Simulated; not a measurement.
# Monolayer GeS in a field along the normal: induced dipole (PBEsol)

A gate puts a field across monolayer GeS. How large is the induced dipole, and what happens to the gap?

All values are computed: unnamed code, PBEsol, plane waves, no spin–orbit coupling; sawtooth field with a dipole correction, atoms held at their zero-field places, cell area 15.67 Å². The field is the one in the vacuum. Energy changes count from the zero-field run.

```
field (V/Å)  dipole (e·Å)  energy change (meV)  gap on the path (eV)
       0.05         0.021                 -0.5                  1.44
        0.1         0.042                 -2.1                  1.44
        0.2         0.084                 -8.4                  1.44
        0.3             ?                    ?                     ?
        0.4         0.168                -33.5                  1.44
```

**Fit.** A least-squares line through the shown values, as rounded, is dipole = 0.000 + 0.42 × field (V/Å); it misses them by 0.000 e·Å at most. The fit misses the rows by 0.000 e·Å on average, and their plain mean by 0.047 e·Å, so the fit does better. The slope is the electronic polarisability of the cell, α = 0.42 e·Å²/V. It also sets the energy, −αF²/2 for a sheet without a dipole of its own: -33.6 meV at 0.4 V/Å. From the weakest to the strongest field the gap on the path changes by +0.00 eV.

**The withheld row.** The prediction is 0.000 + 0.42 × (0.3) = 0.126 e·Å. The run gave dipole 0.126 e·Å, energy change -18.8 meV, gap on the path 1.44 eV. The miss in dipole is +0.000 e·Å, within the scatter of the fitted rows. The mean of the shown rows would have missed by +0.047 e·Å.

Ions don't move, so the lattice part of the screening is missing; semilocal functionals overestimate polarisabilities somewhat.

Wall times in the study that this comes from, which may hold more runs than are used here (GeS, 4 atoms, cutoff 420 eV), all on 4 threads of Arm Neoverse V2, shared host:

| run | level | k-mesh | runs | wall time |
| --- | --- | --- | --- | --- |
| relaxation of atoms | PBEsol+D3(BJ) | 6×6×1 | 1 | 6.5 s |
| SCF, states at listed k-points and DOS | PBEsol | 8×6×1 | 1 | 10 s |
| SCF and bands | PBEsol | 8×6×1 | 5 | 10 to 11 s each |

[Logs are printed without paths, hosts, clocks, repeated set-up lines and the standing remarks that a program may print on its own settings, such as how far it seeks lower states.]
